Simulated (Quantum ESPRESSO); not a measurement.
# Collinear magnetic orders of BaCoS2 with Quantum ESPRESSO, part 2 of 2

A self-consistent run ends on one state, which hangs on the start. Several orders of BaCoS2 are started in Quantum ESPRESSO and their energies compared.

Quantum ESPRESSO 7.5; LDA with U = 3.5 eV on Co d (ortho-atomic projectors); plane waves with GBRV 1.5 LDA potentials, no spin-orbit coupling.

So far, absolute magnetization (μB): step 2 (run 1 (ferro ++)) 5.31.

## (3) Run 2, typed as antiferro +−

pw.in reads:

```
&CONTROL
  calculation = 'scf'
  prefix = 'pwscf'
  outdir = './tmp'
  pseudo_dir = './pseudo'
  disk_io = 'nowf'
/
&SYSTEM
  ibrav = 0
  nat = 8
  ntyp = 4
  ecutwfc = 40
  ecutrho = 280
  nbnd = 51
  occupations = 'smearing'
  smearing = 'fd'
  degauss = 0.00367493
  nspin = 2
  starting_magnetization(1) = 0
  starting_magnetization(2) = 0.1765
  starting_magnetization(3) = -0.1765
  starting_magnetization(4) = 0
/
&ELECTRONS
  conv_thr = 1.6d-08
  electron_maxstep = 150
  mixing_beta = 0.3
/
ATOMIC_SPECIES
Ba    137.3270 ba_lda_v1.uspp.F.UPF
Co1    58.9332 co_lda_v1.2.uspp.F.UPF
Co2    58.9332 co_lda_v1.2.uspp.F.UPF
S      32.0600 s_lda_v1.4.uspp.F.UPF
CELL_PARAMETERS angstrom
   3.2206500000   -3.2463000000    0.0000000000
   3.2206500000    3.2463000000    0.0000000000
   0.0000000000    0.0000000000    8.9406000000
ATOMIC_POSITIONS crystal
Ba      0.7500000000    0.2500000000    0.1981000000
Ba      0.2500000000    0.7500000000    0.8019000000
Co1     0.7500000000    0.2500000000    0.5932000000
Co2     0.2500000000    0.7500000000    0.4068000000
S       0.7500000000    0.2500000000    0.8496000000
S       0.2500000000    0.7500000000    0.1504000000
S       0.7500000000    0.7500000000    0.5000000000
S       0.2500000000    0.2500000000    0.5000000000
K_POINTS automatic
4 4 2 0 0 0
HUBBARD {ortho-atomic}
U Co1-3d 3.5000
U Co2-3d 3.5000
```

Launch:

```
$ OMP_NUM_THREADS=1 mpirun -n 4 pw.x -nk 4 -in pw.in > pw.out
```

What it wrote:

```text
[banner, memory and clock lines left out]
Program PWSCF v.7.5 starts

     Message from routine setup:
     using ibrav=0 with symmetry is DISCOURAGED, use correct ibrav instead

     bravais-lattice index     =            0
     lattice parameter (alat)  =       8.6415  a.u.
     unit-cell volume          =    1261.6109 (a.u.)^3
     number of atoms/cell      =            8
     number of atomic types    =            4
     number of electrons       =        78.00
     number of Kohn-Sham states=           51
     kinetic-energy cutoff     =      40.0000  Ry
     charge density cutoff     =     280.0000  Ry
     scf convergence threshold =      1.6E-08
     mixing beta               =       0.3000
     number of iterations used =            8  plain     mixing
     Exchange-correlation=  SLA  PZ   NOGX NOGC
                           (   1   1   0   0   0   0   0)
     Hubbard projectors: ortho-atomic
     Hubbard parameters of DFT+U (Dudarev formulation) in eV:
     U(Co1-3d) =  3.5000
     U(Co2-3d) =  3.5000

     Internal variables: lda_plus_u =T, lda_plus_u_kind = 0

     Internal variables: orbital_resolved =F, hub_pot_fix =F, apply_U = F

     celldm(1)=   8.641453  celldm(2)=   0.000000  celldm(3)=   0.000000
     celldm(4)=   0.000000  celldm(5)=   0.000000  celldm(6)=   0.000000

     crystal axes: (cart. coord. in units of alat)
               a(1) = (   0.704297  -0.709906   0.000000 )
               a(2) = (   0.704297   0.709906   0.000000 )
               a(3) = (   0.000000   0.000000   1.955144 )

     reciprocal axes: (cart. coord. in units 2 pi/alat)
               b(1) = (  0.709928 -0.704319  0.000000 )
               b(2) = (  0.709928  0.704319 -0.000000 )
               b(3) = ( -0.000000  0.000000  0.511471 )

     PseudoPot. # 1 for Ba read from file:
     ba_lda_v1.uspp.F.UPF
     Pseudo is Ultrasoft + core correction, Zval = 10.0

     PseudoPot. # 2 for Co read from file:
     co_lda_v1.2.uspp.F.UPF
     Pseudo is Ultrasoft + core correction, Zval = 17.0

     PseudoPot. # 3 for Co read from file:
     co_lda_v1.2.uspp.F.UPF
     Pseudo is Ultrasoft + core correction, Zval = 17.0

     PseudoPot. # 4 for S  read from file:
     s_lda_v1.4.uspp.F.UPF
     Pseudo is Ultrasoft + core correction, Zval =  6.0

     atomic species   valence    mass     pseudopotential
     Ba               10.00   137.32700     Ba( 1.00)
     Co1              17.00    58.93320     Co( 1.00)
     Co2              17.00    58.93320     Co( 1.00)
     S                 6.00    32.06000     S ( 1.00)

     Starting magnetic structure
     atomic species   magnetization
     Ba              0.000
     Co1             0.176
     Co2            -0.176
     S               0.000

      4 Sym. Ops. (no inversion) found ( 2 have fractional translation)

   Cartesian axes

     site n.     atom                  positions (alat units)
         1        Ba     tau(   1) = (   0.7042966  -0.3549529   0.3873140  )
         2        Ba     tau(   2) = (   0.7042966   0.3549529   1.5678300  )
         3        Co1    tau(   3) = (   0.7042966  -0.3549529   1.1597914  )
         4        Co2    tau(   4) = (   0.7042966   0.3549529   0.7953526  )
         5        S      tau(   5) = (   0.7042966  -0.3549529   1.6610903  )
         6        S      tau(   6) = (   0.7042966   0.3549529   0.2940537  )
         7        S      tau(   7) = (   1.0564449   0.0000000   0.9775720  )
         8        S      tau(   8) = (   0.3521483   0.0000000   0.9775720  )

     number of k points=    14  Fermi-Dirac smearing, width (Ry)=  0.0037
                       cart. coord. in units 2pi/alat
        k(    1) = (   0.0000000   0.0000000   0.0000000), wk =   0.0312500
        k(    2) = (   0.0000000   0.0000000  -0.2557356), wk =   0.0312500
        k(    3) = (   0.1774820   0.1760797   0.0000000), wk =   0.1250000
        k(    4) = (   0.1774820   0.1760797  -0.2557356), wk =   0.1250000
        k(    5) = (  -0.3549641  -0.3521594   0.0000000), wk =   0.0625000
        [... 9 further k-points ...]

     Dense  grid:    99833 G-vectors     FFT dimensions: (  48,  48,  90)

     Smooth grid:    43153 G-vectors     FFT dimensions: (  36,  36,  72)

     Check: negative core charge=   -0.000011
     Generating pointlists ...
     new r_m :   0.2811 (alat units)  2.4288 (a.u.) for type    1
     new r_m :   0.2068 (alat units)  1.7869 (a.u.) for type    2
     new r_m :   0.2068 (alat units)  1.7869 (a.u.) for type    3
     new r_m :   0.2068 (alat units)  1.7869 (a.u.) for type    4

     Initial potential from superposition of free atoms

     starting charge      75.9744, renormalised to      78.0000

     negative rho (up, down):  1.016E-01 1.016E-01

     STARTING HUBBARD OCCUPATIONS:

     =================== HUBBARD OCCUPATIONS ===================
     ------------------------ ATOM    3 ------------------------
     Tr[ns(  3)] (up, down, total) =   5.00000  2.00000  7.00000
     Atomic magnetic moment for atom   3 =   3.00000
     [... lines left out ...]
     ------------------------ ATOM    4 ------------------------
     Tr[ns(  4)] (up, down, total) =   2.00000  5.00000  7.00000
     Atomic magnetic moment for atom   4 =  -3.00000
     [... lines left out ...]
     Number of occupied Hubbard levels =   14.0000

     Atomic wfc used for Hubbard projectors are orthogonalized

     Starting wfcs are   68 randomized atomic wfcs

     Self-consistent Calculation

     iteration #  1     ecut=    40.00 Ry     beta= 0.30
     Davidson diagonalization with overlap
     ethr =  1.00E-02,  avg # of iterations =  3.7

     =================== HUBBARD OCCUPATIONS ===================
     ------------------------ ATOM    3 ------------------------
     Tr[ns(  3)] (up, down, total) =   4.73370  1.38123  6.11493
     Atomic magnetic moment for atom   3 =   3.35247
     [... lines left out ...]
     ------------------------ ATOM    4 ------------------------
     Tr[ns(  4)] (up, down, total) =   1.37794  4.73445  6.11239
     Atomic magnetic moment for atom   4 =  -3.35650
     [... lines left out ...]
     Number of occupied Hubbard levels =   12.2273

     negative rho (up, down):  9.750E-02 9.750E-02

     total energy              =    -832.19856762 Ry
     estimated scf accuracy    <       6.05308606 Ry

     total magnetization       =    -0.01 Bohr mag/cell
     absolute magnetization    =     7.21 Bohr mag/cell

     iteration #  2     ecut=    40.00 Ry     beta= 0.30
     Davidson diagonalization with overlap
     ethr =  7.76E-03,  avg # of iterations =  3.2

     negative rho (up, down):  9.659E-02 9.659E-02

     total energy              =    -832.77266572 Ry
     estimated scf accuracy    <      11.91584235 Ry

     total magnetization       =     0.01 Bohr mag/cell
     absolute magnetization    =     1.61 Bohr mag/cell

     [... further iterations left out ...]

     iteration # 27     ecut=    40.00 Ry     beta= 0.30
     Davidson diagonalization with overlap
     ethr =  8.75E-11,  avg # of iterations =  4.2

     negative rho (up, down):  9.094E-02 9.094E-02

     total energy              =    -834.10906488 Ry
     estimated scf accuracy    <       0.00000004 Ry

     total magnetization       =     0.00 Bohr mag/cell
     absolute magnetization    =     5.41 Bohr mag/cell

     iteration # 28     ecut=    40.00 Ry     beta= 0.30
     Davidson diagonalization with overlap
     ethr =  4.95E-11,  avg # of iterations =  2.6

     negative rho (up, down):  9.094E-02 9.094E-02

     Magnetic moment per site  (integrated on atomic sphere of radius R)
     atom   1 (R=0.281)  charge=  7.3853  magn=  0.0024
     atom   2 (R=0.281)  charge=  7.3853  magn= -0.0023
     atom   3 (R=0.207)  charge= 14.9775  magn=  2.3669
     atom   4 (R=0.207)  charge= 14.9776  magn= -2.3664
     atom   5 (R=0.207)  charge=  3.7768  magn=  0.0610
     atom   6 (R=0.207)  charge=  3.7768  magn= -0.0610
     atom   7 (R=0.207)  charge=  3.7839  magn=  0.0001
     atom   8 (R=0.207)  charge=  3.7839  magn=  0.0001

     End of self-consistent calculation

     =================== HUBBARD OCCUPATIONS ===================
     ------------------------ ATOM    3 ------------------------
     Tr[ns(  3)] (up, down, total) =   4.92188  2.49122  7.41310
     Atomic magnetic moment for atom   3 =   2.43067
     [... lines left out ...]
     ------------------------ ATOM    4 ------------------------
     Tr[ns(  4)] (up, down, total) =   2.49160  4.92181  7.41341
     Atomic magnetic moment for atom   4 =  -2.43021
     [... lines left out ...]
     Number of occupied Hubbard levels =   14.8265

     [... lines left out ...]
     the Fermi energy is     8.7417 ev

!    total energy              =    -834.10906500 Ry
     estimated scf accuracy    <       0.00000002 Ry
     smearing contrib. (-TS)   =      -0.00152887 Ry
     internal energy E=F+TS    =    -834.10753612 Ry

     The total energy is F=E-TS. E is the sum of the following terms:
     one-electron contribution =    -691.00246016 Ry
     hartree contribution      =     376.07133784 Ry
     xc contribution           =    -153.74182956 Ry
     ewald contribution        =    -365.59050443 Ry
     Hubbard energy            =       0.15592019 Ry

     total magnetization       =     0.00 Bohr mag/cell
     absolute magnetization    =     5.41 Bohr mag/cell

     convergence has been achieved in  28 iterations
```

Elapsed: 1.7 min, on 4 MPI ranks of Intel Xeon Platinum 8488C (Sapphire Rapids), shared host; peak memory 1.2 GiB.

Spin moment in the atom's sphere by atom:

```csv
atom,spin moment in the atom's sphere (μB)
Ba1,0.00
Ba2,0.00
Co3,2.37
Co4,-2.37
S5,0.06
S6,-0.06
S7,0.00
S8,0.00
```

Read from the output:

```
smearing term TS       : 0.02080 eV
magnetization          : 0 μB
absolute magnetization : 5.407 μB
final state            : antiferromagnetic
```

## (4) The states side by side

An order is kept where moments of 0.15 μB or more survive with the typed signs; meshes match where a doubled cell samples the same k points as the first cell.

Orders:

```csv
start,final state,typed order kept,energy over the lowest (meV a seeded atom),largest site moment (μB),net moment (μB a cell of the first run),mesh matched,CPU time (s)
ferro ++,ferromagnetic,yes,43.74,2.218,5.251,yes,604.7
antiferro +-,antiferromagnetic,yes,0,2.367,8.55e-4,yes,410.1
```

## (5) Fillings of the first corrected shells

```csv
start,type,spin,occupation numbers
ferro ++,Co,up,0.965 0.974 0.982 0.985 0.988
ferro ++,Co,down,0.101 0.228 0.487 0.837 0.970
ferro ++,Co,up,0.965 0.974 0.982 0.985 0.988
ferro ++,Co,down,0.101 0.228 0.487 0.837 0.970
antiferro +-,Co1,up,0.977 0.980 0.988 0.988 0.990
antiferro +-,Co1,down,0.134 0.163 0.275 0.943 0.976
antiferro +-,Co2,up,0.133 0.165 0.275 0.943 0.976
antiferro +-,Co2,down,0.977 0.980 0.988 0.988 0.990
```

## (6) Outcome

```json
{
  "moments, largest by run": "2.22, 2.37 μB",
  "spread of the energies of the runs with moments": "43.7 meV a seeded atom"
}
```

In words: Under a U these runs seem to end in unlike orbital states: the fillings of their corrected shells differ, or their energies lie too far apart for exchange alone. The differences are then no exchange energies, and the ranking says little of the magnetic order. Seeding all runs from one set of occupation matrices is the usual remedy.

[Logs and program files are shortened in this print: banners, set-up blocks, solver, clock and traceback lines can be left out without a mark of their own.]

[Logs are printed without paths, hosts, clocks, repeated set-up lines and the standing remarks that a program may print on its own settings, such as how far it seeks lower states.]

[Hosts, paths, dates, database ids (printed as entryN), source tags and the programs' standing remarks are cut or masked in the printed files.]

[Where a cell is said to come from a database of computed structures, the database is the Materials Project.]
